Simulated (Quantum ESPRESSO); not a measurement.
# C (Diamond): band edges against volume

How do the gap and the masses of C (Diamond) follow its volume? The cell was relaxed beforehand at this level; its volume lies 0.4 % over that of the starting entry.

Method: DFT PBE, scalar-relativistic, plane waves, PseudoDojo norm-conserving pseudopotentials, table sr-pbe-0.4.1-standard, in Quantum ESPRESSO 7.5.

## Step 1: Set-up

The structure is cubic, space group Fd-3m (No. 227). The conventional cell has a = 3.572 Å, b = 3.572 Å, c = 3.572 Å, α = 90.00°, β = 90.00°, γ = 90.00°. Nearest to C lie 4 C at 1.55 Å.

As a file:

```cif
data_structure
_symmetry_space_group_name_H-M 'P 1'
_symmetry_Int_Tables_number 1
_cell_length_a 2.5256
_cell_length_b 2.5256
_cell_length_c 2.5256
_cell_angle_alpha 60.000
_cell_angle_beta 60.000
_cell_angle_gamma 60.000
_cell_volume 11.39
loop_
_atom_site_label
_atom_site_type_symbol
_atom_site_fract_x
_atom_site_fract_y
_atom_site_fract_z
_atom_site_occupancy
C1 C 0.50000 0.50000 0.50000 1
C2 C 0.75000 0.75000 0.75000 1
```

## Step 2: Ground state

The ground state of the cell from which the strained cells are made.

scf.in

```
 &control
    calculation='scf',
    prefix='x',
    outdir='./tmp',
    pseudo_dir='./pseudo',
    tprnfor=.true.,
    tstress=.true.,
 /
 &system
    ibrav=0,
    nat=2,
    ntyp=1,
    ecutwfc=82.0,
    occupations='fixed',
    nbnd=6,
 /
 &electrons
    conv_thr=1.0d-12,
    mixing_beta=0.7,
    electron_maxstep=100,
 /
ATOMIC_SPECIES
 C      12.0110  C.upf
CELL_PARAMETERS angstrom
     0.000000000    1.785870634    1.785870634
     1.785870634    0.000000000    1.785870634
     1.785870634    1.785870634    0.000000000
ATOMIC_POSITIONS crystal
 C      0.500000000   0.500000000   0.500000000
 C      0.750000000   0.750000000   0.750000000
K_POINTS automatic
 8 8 8 0 0 0
```

The run is started by

```sh
$ OMP_NUM_THREADS=1 mpirun -n 4 pw.x -nk 4 -in scf.in > scf.out
```

The program printed:

```text
Program PWSCF v.7.5

     This program is part of the open-source Quantum ESPRESSO suite
     for quantum simulation of materials; please cite
         "P. Giannozzi et al., J. Phys.:Condens. Matter 21 395502 (2009);
         "P. Giannozzi et al., J. Phys.:Condens. Matter 29 465901 (2017);
         "P. Giannozzi et al., J. Chem. Phys. 152 154105 (2020);
     in publications or presentations arising from this work. More details at

     Message from routine setup:
[...]
Total force =     0.000000     Total SCF correction =     0.000000

     Computing stress (Cartesian axis) and pressure

          total   stress  (Ry/bohr**3)                   (kbar)     P=        0.14
[...]
-0.00000000   0.00000098  -0.00000000           -0.00        0.14       -0.00
  -0.00000000  -0.00000000   0.00000098           -0.00       -0.00        0.14

     Writing all to output data dir ./tmp/x.save/ :
     XML data file, charge density, pseudopotentials, collected wavefunctions

   JOB DONE.
[key lines of the parts left out:]
!    total energy              =     -24.07571354 Ry
convergence has been achieved in   9 iterations
```

Run time: 1.3 s. Hardware: 4 MPI ranks of Arm Neoverse V2, shared host; peak memory 0.08 GiB; 4.9 s of CPU time.

A gap read on the k-mesh alone can miss the band edges.

This step gave:

| Property | Result |
| --- | --- |
| free energy | -327.5668 eV |
| energy per atom | -163.7834 eV |
| volume per atom | 5.696 Å³ |
| pressure | 0.01400 GPa |
| gap on the ground-state mesh | 4.180 eV |

At this level the gap is 4.18 eV on the k-mesh of the self-consistent run, which can miss the band edges.

## Step 3: Cell, V/V0 = 1

The unstrained member of the series.

scf.in, as its differences from that of step 2:

```diff
@@ -13,7 +13,8 @@
     ecutwfc=82.0,
-    occupations='fixed',
-    nbnd=6,
+    occupations='smearing',
+    smearing='gaussian',
+    degauss=0.001,
  /
  &electrons
-    conv_thr=1.0d-12,
+    conv_thr=1.0d-10,
     mixing_beta=0.7,
```

The program printed:

```text
[banner, memory and clock lines left out]
Program PWSCF v.7.5

     Message from routine setup:
     using ibrav=0 with symmetry is DISCOURAGED, use correct ibrav instead

     G-vector sticks info

     bravais-lattice index     =            0
     lattice parameter (alat)  =       4.7727  a.u.
     unit-cell volume          =      76.8735 (a.u.)^3
     number of atoms/cell      =            2
     number of atomic types    =            1
[...]
Total force =     0.000000     Total SCF correction =     0.000000

     Computing stress (Cartesian axis) and pressure

          total   stress  (Ry/bohr**3)                   (kbar)     P=        0.14
   0.00000095  -0.00000000  -0.00000000            0.14       -0.00       -0.00
  -0.00000000   0.00000095  -0.00000000           -0.00        0.14       -0.00
  -0.00000000  -0.00000000   0.00000095           -0.00       -0.00        0.14

     XML data file, charge density, pseudopotentials, collected wavefunctions
[key lines of the parts left out:]
!    total energy              =     -24.07571354 Ry
the Fermi energy is    15.7478 ev
convergence has been achieved in   7 iterations
```

Elapsed: 1.3 s, on 4 MPI ranks; peak memory 0.08 GiB; 4.6 s of CPU time.

The pressure is 0.01 GPa.

The run ends at a pressure of 0.01 GPa.

## Step 4: Band edges, V/V0 = 1

Central differences along 13 directions give the curvature at each extremum. Two step lengths are used, which the caption names.

bands.in

```
 &control
  verbosity = 'high'
    calculation='bands',
    prefix='x',
    outdir='./tmp',
    pseudo_dir='./pseudo',
 /
 &system
  nbnd = 12
    ibrav=0,
    nat=2,
    ntyp=1,
    ecutwfc=82.0,
    occupations='smearing',
    smearing='gaussian',
    degauss=0.001,
 /
 &electrons
  diago_full_acc = .true.
  diago_thr_init = 1.0d-9
    conv_thr=1.0d-10,
    mixing_beta=0.7,
    electron_maxstep=100,
 /
ATOMIC_SPECIES
 C      12.0110  C.upf
CELL_PARAMETERS angstrom
     0.000000000    1.785870634    1.785870634
     1.785870634    0.000000000    1.785870634
     1.785870634    1.785870634    0.000000000
ATOMIC_POSITIONS crystal
 C      0.500000000   0.500000000   0.500000000
 C      0.750000000   0.750000000   0.750000000
K_POINTS crystal
 106
   0.000000000  0.361568843  0.361568843 1
   0.000000000  0.372938049  0.372938049 1
   0.011369206  0.361568843  0.372938049 1
   0.011369206  0.372938049  0.361568843 1
   0.008039242  0.369608085  0.377647328 1
  -0.008039242  0.369608085  0.361568843 1
   0.008039242  0.377647328  0.369608085 1
  -0.008039242  0.361568843  0.369608085 1
      [... 98 more points cut here ...]
```

The run is started by

```sh
$ OMP_NUM_THREADS=1 mpirun -n 4 pw.x -nk 4 -in bands.in > bands.out
```

The program printed:

```text
[banner, memory and clock lines left out]
Program PWSCF v.7.5

     Atomic positions and unit cell read from directory:
     ./tmp/x.save/

     Message from routine setup:
     using ibrav=0 with symmetry is DISCOURAGED, use correct ibrav instead

     G-vector sticks info

     bravais-lattice index     =            0
     lattice parameter (alat)  =       4.7727  a.u.
     unit-cell volume          =      76.8735 (a.u.)^3
     number of atoms/cell      =            2
     number of atomic types    =            1
     number of electrons       =         8.00
[...]
35.0803  36.6576  46.5893  47.4609

          k = 0.5113 0.0161-0.0000 (   972 PWs)   bands (ev):

    -3.4507   5.1564   7.6640   7.6750  17.4785  20.3962  28.0226  28.0437
    34.9314  36.5881  46.0936  47.6340

          k = 0.5113-0.0000 0.0161 (   972 PWs)   bands (ev):

    -3.4507   5.1564   7.6640   7.6750  17.4785  20.3962  28.0226  28.0437
    34.9314  36.5881  46.0936  47.6340

     [... levels at further points cut ...]
          k = 0.0070-0.0070-0.0070 (   941 PWs)   bands (ev):

    -8.1466  13.2634  13.2784  13.2784  18.9023  18.9023  18.9085  26.5193
    32.5305  39.9621  39.9621  40.8519

     XML data file, pseudopotentials, collected wavefunctions
```

Run time: 2.7 s. Hardware: 4 MPI ranks; peak memory 0.08 GiB.

Principal masses from central differences at 0.008 and 0.03 1/Å; none where several bands meet, where no mass tensor could be fitted or where the gap at the point is too small for a parabola; 0.04 and 0.08 1/Å away from Γ, extrapolated to zero step, since the plane-wave count jumps with k. Band extrema:

| band | point | k1 | k2 | k3 | valleys in the zone | degeneracy | E - E_VBM (eV) | direct gap there (eV) | m1 (m_e) | m2 (m_e) | m3 (m_e) | DOS mass of one valley (m_e) | conductivity mass (m_e) | non-parabolicity (1/eV) |
| --- | --- | --- | --- | --- | --- | --- | --- | --- | --- | --- | --- | --- | --- | --- |
| conduction | Γ-X 0.72 | 0 | 0.3616 | 0.3616 | 6 | 1 | 4.174 | 9.78 | 0.289 | 0.289 | 1.63 | 0.515 | 0.399 | - |
| valence | Γ | 0 | 0 | 0 | 1 | 3 | 0 | 5.612 | - | - | - | - | - | - |

The gap is 4.174 eV.

## Step 5: Cell, V/V0 = 0.98

The volume is imposed; shape and ions relax where symmetry leaves them free.

The cell differs from the one that the last finished run ended in (a 2.526 → 2.509 Å, b 2.526 → 2.509 Å, c 2.526 → 2.509 Å).

scf.in, as its differences from that of step 3:

```diff
@@ -25,5 +25,5 @@
 CELL_PARAMETERS angstrom
-     0.000000000    1.785870634    1.785870634
-     1.785870634    0.000000000    1.785870634
-     1.785870634    1.785870634    0.000000000
+     0.000000000    1.773884564    1.773884564
+     1.773884564    0.000000000    1.773884564
+     1.773884564    1.773884564    0.000000000
 ATOMIC_POSITIONS crystal
```

The run is started by

```sh
$ OMP_NUM_THREADS=1 mpirun -n 4 pw.x -nk 4 -in scf.in > scf.out
```

The program printed:

```text
[banner, memory and clock lines left out]
Program PWSCF v.7.5

     Message from routine setup:
     using ibrav=0 with symmetry is DISCOURAGED, use correct ibrav instead

     G-vector sticks info

     bravais-lattice index     =            0
     lattice parameter (alat)  =       4.7407  a.u.
     unit-cell volume          =      75.3360 (a.u.)^3
     number of atoms/cell      =            2
     number of atomic types    =            1
[...]
Total force =     0.000000     Total SCF correction =     0.000000

     Computing stress (Cartesian axis) and pressure

          total   stress  (Ry/bohr**3)                   (kbar)     P=       91.02
   0.00061876   0.00000000   0.00000000           91.02        0.00        0.00
   0.00000000   0.00061876   0.00000000            0.00       91.02        0.00
   0.00000000   0.00000000   0.00061876            0.00        0.00       91.02

     XML data file, charge density, pseudopotentials, collected wavefunctions
[key lines of the parts left out:]
!    total energy              =     -24.07522465 Ry
the Fermi energy is    16.2057 ev
convergence has been achieved in   7 iterations
```

It took 1.2 s on 4 MPI ranks; peak memory 0.16 GiB; 4.6 s of CPU time.

The pressure is 9.10 GPa.

The run ends at a pressure of 9.10 GPa.

## Step 6: Band edges, V/V0 = 0.98

bands.in

```
 &control
  verbosity = 'high'
    calculation='bands',
    prefix='x',
    outdir='./tmp',
    pseudo_dir='./pseudo',
 /
 &system
  nbnd = 12
    ibrav=0,
    nat=2,
    ntyp=1,
    ecutwfc=82.0,
    occupations='smearing',
    smearing='gaussian',
    degauss=0.001,
 /
 &electrons
  diago_full_acc = .true.
  diago_thr_init = 1.0d-9
    conv_thr=1.0d-10,
    mixing_beta=0.7,
    electron_maxstep=100,
 /
ATOMIC_SPECIES
 C      12.0110  C.upf
CELL_PARAMETERS angstrom
     0.000000000    1.773884564    1.773884564
     1.773884564    0.000000000    1.773884564
     1.773884564    1.773884564    0.000000000
ATOMIC_POSITIONS crystal
 C      0.500000000   0.500000000   0.500000000
 C      0.750000000   0.750000000   0.750000000
K_POINTS crystal
 106
   0.000000000  0.362081269  0.362081269 1
   0.000000000  0.373374169  0.373374169 1
   0.011292900  0.362081269  0.373374169 1
   0.011292900  0.373374169  0.362081269 1
   0.007985286  0.370066555  0.378051841 1
  -0.007985286  0.370066555  0.362081269 1
   0.007985286  0.378051841  0.370066555 1
  -0.007985286  0.362081269  0.370066555 1
      [... 98 more points cut here ...]
```

The run is started by

```sh
$ OMP_NUM_THREADS=1 mpirun -n 4 pw.x -nk 4 -in bands.in > bands.out
```

The program printed:

```text
[banner, memory and clock lines left out]
Program PWSCF v.7.5

     Atomic positions and unit cell read from directory:
     ./tmp/x.save/

     Message from routine setup:
     using ibrav=0 with symmetry is DISCOURAGED, use correct ibrav instead

     G-vector sticks info

     bravais-lattice index     =            0
     lattice parameter (alat)  =       4.7407  a.u.
     unit-cell volume          =      75.3360 (a.u.)^3
     number of atoms/cell      =            2
     number of atomic types    =            1
     number of electrons       =         8.00
[...]
35.8618  37.3574  47.2933  48.2110

          k = 0.5121 0.0160 0.0000 (   948 PWs)   bands (ev):

    -3.2763   5.4338   7.9141   7.9250  17.8928  20.8161  28.6589  28.6800
    35.7145  37.2844  46.7972  48.3876

          k = 0.5121 0.0000 0.0160 (   948 PWs)   bands (ev):

    -3.2763   5.4338   7.9141   7.9250  17.8928  20.8161  28.6589  28.6800
    35.7145  37.2844  46.7972  48.3876

     [... levels at further points cut ...]
          k = 0.0069-0.0069-0.0069 (   941 PWs)   bands (ev):

    -8.0530  13.6304  13.6454  13.6454  19.3262  19.3262  19.3326  27.3505
    33.1573  40.5594  40.5594  41.4497

     XML data file, pseudopotentials, collected wavefunctions
```

The job ended after 2.7 s (4 MPI ranks; peak memory 0.16 GiB).

Principal masses from central differences at 0.008 and 0.03 1/Å; none where several bands meet, where no mass tensor could be fitted or where the gap at the point is too small for a parabola; 0.04 and 0.08 1/Å away from Γ, extrapolated to zero step, since the plane-wave count jumps with k. Band extrema:

| band | point | k1 | k2 | k3 | valleys in the zone | degeneracy | E - E_VBM (eV) | direct gap there (eV) | m1 (m_e) | m2 (m_e) | m3 (m_e) | DOS mass of one valley (m_e) | conductivity mass (m_e) | non-parabolicity (1/eV) |
| --- | --- | --- | --- | --- | --- | --- | --- | --- | --- | --- | --- | --- | --- | --- |
| conduction | Γ-X 0.72 | 0 | 0.3621 | 0.3621 | 6 | 1 | 4.221 | 9.944 | 0.289 | 0.289 | 1.66 | 0.518 | 0.399 | - |
| valence | Γ | 0 | 0 | 0 | 1 | 3 | 0 | 5.669 | - | - | - | - | - | - |

The gap is 4.221 eV, +47 meV against the first member of the series.

## Step 7: Cell, V/V0 = 1.02

The cell differs from the one that the last finished run ended in (a 2.509 → 2.542 Å, b 2.509 → 2.542 Å, c 2.509 → 2.542 Å).

scf.in, as its differences from that of step 5:

```diff
@@ -25,5 +25,5 @@
 CELL_PARAMETERS angstrom
-     0.000000000    1.773884564    1.773884564
-     1.773884564    0.000000000    1.773884564
-     1.773884564    1.773884564    0.000000000
+     0.000000000    1.797697937    1.797697937
+     1.797697937    0.000000000    1.797697937
+     1.797697937    1.797697937    0.000000000
 ATOMIC_POSITIONS crystal
```

The run is started by

```sh
$ OMP_NUM_THREADS=1 mpirun -n 4 pw.x -nk 4 -in scf.in > scf.out
```

The program printed:

```text
[banner, memory and clock lines left out]
Program PWSCF v.7.5

     Message from routine setup:
     using ibrav=0 with symmetry is DISCOURAGED, use correct ibrav instead

     G-vector sticks info

     bravais-lattice index     =            0
     lattice parameter (alat)  =       4.8043  a.u.
     unit-cell volume          =      78.4110 (a.u.)^3
     number of atoms/cell      =            2
     number of atomic types    =            1
[...]
Total force =     0.000000     Total SCF correction =     0.000000

     Computing stress (Cartesian axis) and pressure

          total   stress  (Ry/bohr**3)                   (kbar)     P=      -82.51
  -0.00056087   0.00000000   0.00000000          -82.51        0.00        0.00
   0.00000000  -0.00056087   0.00000000            0.00      -82.51        0.00
   0.00000000   0.00000000  -0.00056087            0.00        0.00      -82.51

     XML data file, charge density, pseudopotentials, collected wavefunctions
[key lines of the parts left out:]
!    total energy              =     -24.07530019 Ry
the Fermi energy is    15.3064 ev
convergence has been achieved in   7 iterations
```

It took 1.2 s on 4 MPI ranks; peak memory 0.16 GiB; 4.7 s of CPU time.

The pressure is -8.25 GPa.

The run ends at a pressure of -8.25 GPa.

## Step 8: Band edges, V/V0 = 1.02

bands.in

```
 &control
  verbosity = 'high'
    calculation='bands',
    prefix='x',
    outdir='./tmp',
    pseudo_dir='./pseudo',
 /
 &system
  nbnd = 12
    ibrav=0,
    nat=2,
    ntyp=1,
    ecutwfc=82.0,
    occupations='smearing',
    smearing='gaussian',
    degauss=0.001,
 /
 &electrons
  diago_full_acc = .true.
  diago_thr_init = 1.0d-9
    conv_thr=1.0d-10,
    mixing_beta=0.7,
    electron_maxstep=100,
 /
ATOMIC_SPECIES
 C      12.0110  C.upf
CELL_PARAMETERS angstrom
     0.000000000    1.797697937    1.797697937
     1.797697937    0.000000000    1.797697937
     1.797697937    1.797697937    0.000000000
ATOMIC_POSITIONS crystal
 C      0.500000000   0.500000000   0.500000000
 C      0.750000000   0.750000000   0.750000000
K_POINTS crystal
 106
   0.000000000  0.360762528  0.360762528 1
   0.000000000  0.372207029  0.372207029 1
   0.011444501  0.360762528  0.372207029 1
   0.011444501  0.372207029  0.360762528 1
   0.008092484  0.368855012  0.376947496 1
  -0.008092484  0.368855012  0.360762528 1
   0.008092484  0.376947496  0.368855012 1
  -0.008092484  0.360762528  0.368855012 1
      [... 98 more points cut here ...]
```

The run is started by

```sh
$ OMP_NUM_THREADS=1 mpirun -n 4 pw.x -nk 4 -in bands.in > bands.out
```

The program printed:

```text
[banner, memory and clock lines left out]
Program PWSCF v.7.5

     Atomic positions and unit cell read from directory:
     ./tmp/x.save/

     Message from routine setup:
     using ibrav=0 with symmetry is DISCOURAGED, use correct ibrav instead

     G-vector sticks info

     bravais-lattice index     =            0
     lattice parameter (alat)  =       4.8043  a.u.
     unit-cell volume          =      78.4110 (a.u.)^3
     number of atoms/cell      =            2
     number of atomic types    =            1
     number of electrons       =         8.00
[...]
34.3266  35.9818  45.8989  46.7411

          k = 0.5102 0.0162-0.0000 (   992 PWs)   bands (ev):

    -3.6264   4.8982   7.4254   7.4366  17.0786  19.9951  27.4010  27.4221
    34.1761  35.9152  45.4046  46.9100

          k = 0.5102 0.0000 0.0162 (   992 PWs)   bands (ev):

    -3.6264   4.8982   7.4254   7.4366  17.0786  19.9951  27.4010  27.4221
    34.1761  35.9152  45.4046  46.9100

     [... levels at further points cut ...]
          k = 0.0070-0.0070-0.0070 (   950 PWs)   bands (ev):

    -8.2365  12.9095  12.9244  12.9244  18.4925  18.4925  18.4985  25.7163
    31.9262  39.3851  39.3851  40.2741

     XML data file, pseudopotentials, collected wavefunctions
```

It took 2.7 s on 4 MPI ranks; peak memory 0.16 GiB.

Principal masses from central differences at 0.008 and 0.03 1/Å; none where several bands meet, where no mass tensor could be fitted or where the gap at the point is too small for a parabola; 0.04 and 0.08 1/Å away from Γ, extrapolated to zero step, since the plane-wave count jumps with k. Band extrema:

| band | point | k1 | k2 | k3 | valleys in the zone | degeneracy | E - E_VBM (eV) | direct gap there (eV) | m1 (m_e) | m2 (m_e) | m3 (m_e) | DOS mass of one valley (m_e) | conductivity mass (m_e) | non-parabolicity (1/eV) |
| --- | --- | --- | --- | --- | --- | --- | --- | --- | --- | --- | --- | --- | --- | --- |
| conduction | Γ-X 0.72 | 0 | 0.3608 | 0.3608 | 6 | 1 | 4.128 | 9.619 | 0.29 | 0.29 | 1.62 | 0.515 | 0.399 | - |
| valence | Γ | 0 | 0 | 0 | 1 | 3 | 0 | 5.557 | - | - | - | - | - | - |

The gap is 4.128 eV, -46 meV against the first member of the series.

## Step 9: Cell, V/V0 = 0.96

The cell differs from the one that the last finished run ended in (a 2.542 → 2.491 Å, b 2.542 → 2.491 Å, c 2.542 → 2.491 Å).

scf.in, as its differences from that of step 7:

```diff
@@ -25,5 +25,5 @@
 CELL_PARAMETERS angstrom
-     0.000000000    1.797697937    1.797697937
-     1.797697937    0.000000000    1.797697937
-     1.797697937    1.797697937    0.000000000
+     0.000000000    1.761734288    1.761734288
+     1.761734288    0.000000000    1.761734288
+     1.761734288    1.761734288    0.000000000
 ATOMIC_POSITIONS crystal
```

The run is started by

```sh
$ OMP_NUM_THREADS=1 mpirun -n 4 pw.x -nk 4 -in scf.in > scf.out
```

The program printed:

```text
[banner, memory and clock lines left out]
Program PWSCF v.7.5

     Message from routine setup:
     using ibrav=0 with symmetry is DISCOURAGED, use correct ibrav instead

     G-vector sticks info

     bravais-lattice index     =            0
     lattice parameter (alat)  =       4.7082  a.u.
     unit-cell volume          =      73.7985 (a.u.)^3
     number of atoms/cell      =            2
     number of atomic types    =            1
[...]
Total force =     0.000000     Total SCF correction =     0.000000

     Computing stress (Cartesian axis) and pressure

          total   stress  (Ry/bohr**3)                   (kbar)     P=      190.86
   0.00129742   0.00000000   0.00000000          190.86        0.00        0.00
   0.00000000   0.00129742   0.00000000            0.00      190.86        0.00
   0.00000000   0.00000000   0.00129742            0.00        0.00      190.86

     XML data file, charge density, pseudopotentials, collected wavefunctions
[key lines of the parts left out:]
!    total energy              =     -24.07373864 Ry
the Fermi energy is    16.6803 ev
convergence has been achieved in   7 iterations
```

Run time: 1.2 s. Hardware: 4 MPI ranks; peak memory 0.16 GiB.

The pressure is 19.09 GPa.

The run ends at a pressure of 19.09 GPa.

[end of part 1 of 3]

[Launcher and loader lines and one remark on files are left out of these logs.]

[Logs are printed without paths, hosts, clocks, repeated set-up lines and the standing remarks that a program may print on its own settings, such as how far it seeks lower states.]

[Hosts, paths, dates, database ids (printed as entryN), source tags and the programs' standing remarks are cut or masked in the printed files.]
